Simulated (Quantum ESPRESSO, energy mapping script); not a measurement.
# MnO (Manganosite): exchange couplings from total energies, part 2 of 2

How strongly do the moments of MnO (Manganosite) couple under PBE+U (4 eV), QE, GBRV? The plan is to run several orders and fit a Heisenberg model.

PBE with U = 4 eV on Mn d, ortho-atomic projectors; plane waves, U on orthogonalised atomic orbitals unless named otherwise, collinear spin, no spin–orbit coupling.

So far. Step 10 (Order 8: uncompensated ++−, cell D of 6 atoms): The run ends ferrimagnetic, 65.63 meV a magnetic atom below the parallel order of its cell. Step 11 (Parallel start in cell E (6 atoms)): The run ends ferromagnetic. For each magnetic atom its energy differs from the parallel run of the first cell by -0.07 meV, an error that one common reference would have brought in.

## (12) Order 10: uncompensated ++−, cell E of 6 atoms

This order reverses 5.33 of the 12 neighbours at 3.14 Å, 1.33 of the 6 neighbours at 4.45 Å and 16 of the 24 neighbours at 5.45 Å, counted for an average magnetic atom.

Input file pw.in:

```
&control
  calculation = 'scf'
  prefix = 'pw'
  outdir = './tmp/'
  pseudo_dir = './pseudo/'
  verbosity = 'low'
/
&system
  ibrav = 0
  nat = 6
  ntyp = 3
  ecutwfc = 45
  ecutrho = 360
  nbnd = 49
  occupations = 'smearing'
  smearing = 'fd'
  degauss = 0.00367493
  nspin = 2
  starting_magnetization(1) = 0.3000
  starting_magnetization(2) = -0.3000
/
&electrons
  conv_thr = 1.5e-08
  electron_maxstep = 120
  mixing_beta = 0.3
  mixing_mode = 'plain'
/
ATOMIC_SPECIES
  Mn1 54.9380 Mn.upf
  Mn2 54.9380 Mn.upf
  O 15.9990 O.upf
CELL_PARAMETERS angstrom
  0.00000000 2.22300000 2.22300000
  0.00000000 2.22300000 -2.22300000
  -6.66900000 -2.22300000 0.00000000
ATOMIC_POSITIONS crystal
  Mn1 0.00000000 0.00000000 0.00000000
  Mn1 0.33333333 0.33333333 0.66666667
  Mn2 0.66666667 0.66666667 0.33333333
  O 0.83333333 0.83333333 0.66666667
  O 0.16666667 0.16666667 0.33333333
  O 0.50000000 0.50000000 0.00000000
K_POINTS automatic
  10 10 10 0 0 0
HUBBARD {ortho-atomic}
U Mn1-3d 4
U Mn2-3d 4
```

On the command line:

```sh
$ OMP_NUM_THREADS=1 mpirun -n 8 pw.x -nk 8 -in pw.in > pw.out
```

The job ended after 57 s (8 MPI ranks of Arm Neoverse V2, shared host; peak memory 1.2 GiB; 7.6 min of CPU time).

The run ends ferrimagnetic, 48.04 meV a magnetic atom below the parallel order of its cell.

## (13) Mapping onto a Heisenberg model

Each energy difference is a sum of couplings weighted by the pairs that the order reverses. A few near shells are fitted to the differences by least squares. Energies are those extrapolated to zero occupation width, not the free energies F.

The orders that converged (zero: parallel moments in the same cell):

```
                      order  atoms  energy (meV a magnetic atom)  moments (μB)  moments kept as typed  opposed neighbours at 3.14, 4.45, 5.45 Å
         parallel in cell A      4                          0.00          4.29                    yes                                   0, 0, 0
   compensated +− in cell A      4                        -58.47          4.28                    yes                                  8, 0, 16
         parallel in cell B      4                          0.00          4.29                    yes                                   0, 0, 0
   compensated +− in cell B      4                        -76.95          4.25                    yes                                  6, 6, 12
         parallel in cell C      6                          0.00          4.29                    yes                                   0, 0, 0
uncompensated ++− in cell C      6                        -53.47  4.25 to 4.27                    yes                                  4, 4, 12
         parallel in cell D      6                          0.00          4.29                    yes                                   0, 0, 0
uncompensated ++− in cell D      6                        -65.63  4.25 to 4.27                    yes                             6.67, 2.67, 8
         parallel in cell E      6                          0.00          4.29                    yes                                   0, 0, 0
uncompensated ++− in cell E      6                        -48.04  4.27 to 4.28                    yes                            5.33, 1.33, 16
```

Couplings from the energies, with E = −Σ J e·e over ordered pairs:

```
 pair  distance (Å)  neighbours  J (meV)
Mn–Mn          3.14          12    -3.61
Mn–Mn          4.45           6    -2.79
Mn–Mn          5.45          24  -0.0176
Mn–Mn          6.29          12   -0.178
```

These orders cannot tell some unfitted shells from fitted ones: the value at 3.14 Å holds J(3.14) + 4 J(8.32); other unfitted shells add to the values wholly or in part.

Adding the shell at 7.03 Å gives -3.6, -2.8, -0.0097, -0.19 and -0.037 meV and a mean-field temperature of 111 K, an exact solve that tests nothing.

In mean field these couplings order at 113 K, at q = (0.50, 0.50, 0.50) in fractions of the conventional cell's reciprocal vectors, and give a Curie–Weiss temperature of -484 K.

## (14) Finite temperature

Mean field ignores fluctuations and overstates the ordering temperature, so the model is also sampled. The heat capacity peaks where order sets in.

Classical unit spins with these couplings on 8×8×4 copies of a cell that holds the lowest order (512 spins), heat-bath sweeps, cooled from random directions, 831 sweeps to settle and 2493 measured at each temperature, averaged over 8 runs.

| T (K) | order along the lowest pattern | net moment | heat capacity (k_B a spin) |
| --- | --- | --- | --- |
| 13.6 | 0.36 | 0.01 | 1.05 |
| 23.2 | 0.33 | 0.01 | 1.10 |
| 37.6 | 0.36 | 0.01 | 1.48 |
| 42.4 | 0.28 | 0.01 | 2.20 |
| 47.2 | 0.21 | 0.01 | 2.00 |
| 56.9 | 0.12 | 0.01 | 0.84 |
| 71.3 | 0.09 | 0.01 | 0.54 |
| 80.9 | 0.08 | 0.01 | 0.47 |
| 90.5 | 0.07 | 0.02 | 0.41 |
| 100 | 0.07 | 0.02 | 0.35 |
| 115 | 0.06 | 0.02 | 0.31 |
| 124 | 0.06 | 0.02 | 0.28 |

The smoothed heat capacity peaks at 43.5 K. The order column follows one pattern alone; equivalent domains or another pattern share the rest.

## (15) Summary of results

```json
{"lowest order tried": "compensated +− in cell B", "largest fitted value (a combination of shells), Mn–Mn at 3.14 Å": "-3.61 meV", "ordering temperature, mean field": "113 K", "heat-capacity peak, Monte Carlo": "43.5 K"}
```

In words: Of the orders tried, MnO (Manganosite) prefers the order “compensated +− in cell B” under PBE+U (4 eV), QE, GBRV, with 6 of 12 neighbours at 3.14 Å, 6 of 6 neighbours at 4.45 Å and 12 of 24 neighbours at 5.45 Å opposed, and the heat capacity of the fitted model peaks near 44 K (Monte Carlo, classical spins). The largest fitted value is -3.6 meV, at 3.14 Å. It is a combination of shells that these orders cannot split, so neither its size nor its sign can be laid on that pair alone. The orders also reverse pairs at 7.03 Å, which are not fitted, so the fitted values hold their part too. With 5 differences for 4 couplings the fit misses by 0.45 meV at most, a small part of the spread. In the fitted orders moments change by up to 0.98 % against the parallel run of the same cell, so their size stays put. Monte Carlo puts the peak at 0.39 of the mean-field temperature, low enough to point to frustration or weakly coupled layers or chains. In tests on simple cubic and body-centred models such peaks lay 5 to 6 % under the bulk value. On cooling, the order along the one computed pattern stays at or under 0.36: the model settles in an equivalent domain, a degenerate mixture or another order. The Curie–Weiss temperature is 11 times the peak temperature in size, a mark of frustration. The parallel order holds 5 μB a magnetic atom, spin 2.5; the common factor (S+1)/S would raise the classical 43.5 K to 60.9 K, a correction that often overshoots. The classical value and the one scaled by (S+1)/S differ by a factor of 1.4, so closeness of either to the measured temperature is partly a matter of convention.

Computed beside measured:

| quantity | measured | PBE+U (4 eV), QE, GBRV, Monte Carlo | PBE+U (4 eV), QE, GBRV, Monte Carlo × (S+1)/S |
| --- | --- | --- | --- |
| ordering temperature (spin model) (K) | 118 | 44 (-63.1 %) | 61 (-48.4 %) |

Measured values from arxiv:1410.6377 (2014).

**Verdict.** For the ordering temperature, of the levels listed nearest comes PBE+U (4 eV), QE, GBRV, Monte Carlo × (S+1)/S (-48.4 %, a clear miss) and farthest PBE+U (4 eV), QE, GBRV, Monte Carlo (-63.1 %, a clear miss). A U picked for its result is no test. No cell relaxation is part of this session.

[Logs and program files are shortened in this print: banners, set-up blocks, solver, clock and traceback lines can be left out without a mark of their own.]

[Logs are printed without paths, hosts, clocks, repeated set-up lines and the standing remarks that a program may print on its own settings, such as how far it seeks lower states.]

[Hosts, paths, dates, database ids (printed as entryN), source tags and the programs' standing remarks are cut or masked in the printed files.]

[Where a cell is said to come from a database of computed structures, the database is the Materials Project.]

[This study's Quantum ESPRESSO runs used version 7.5.]
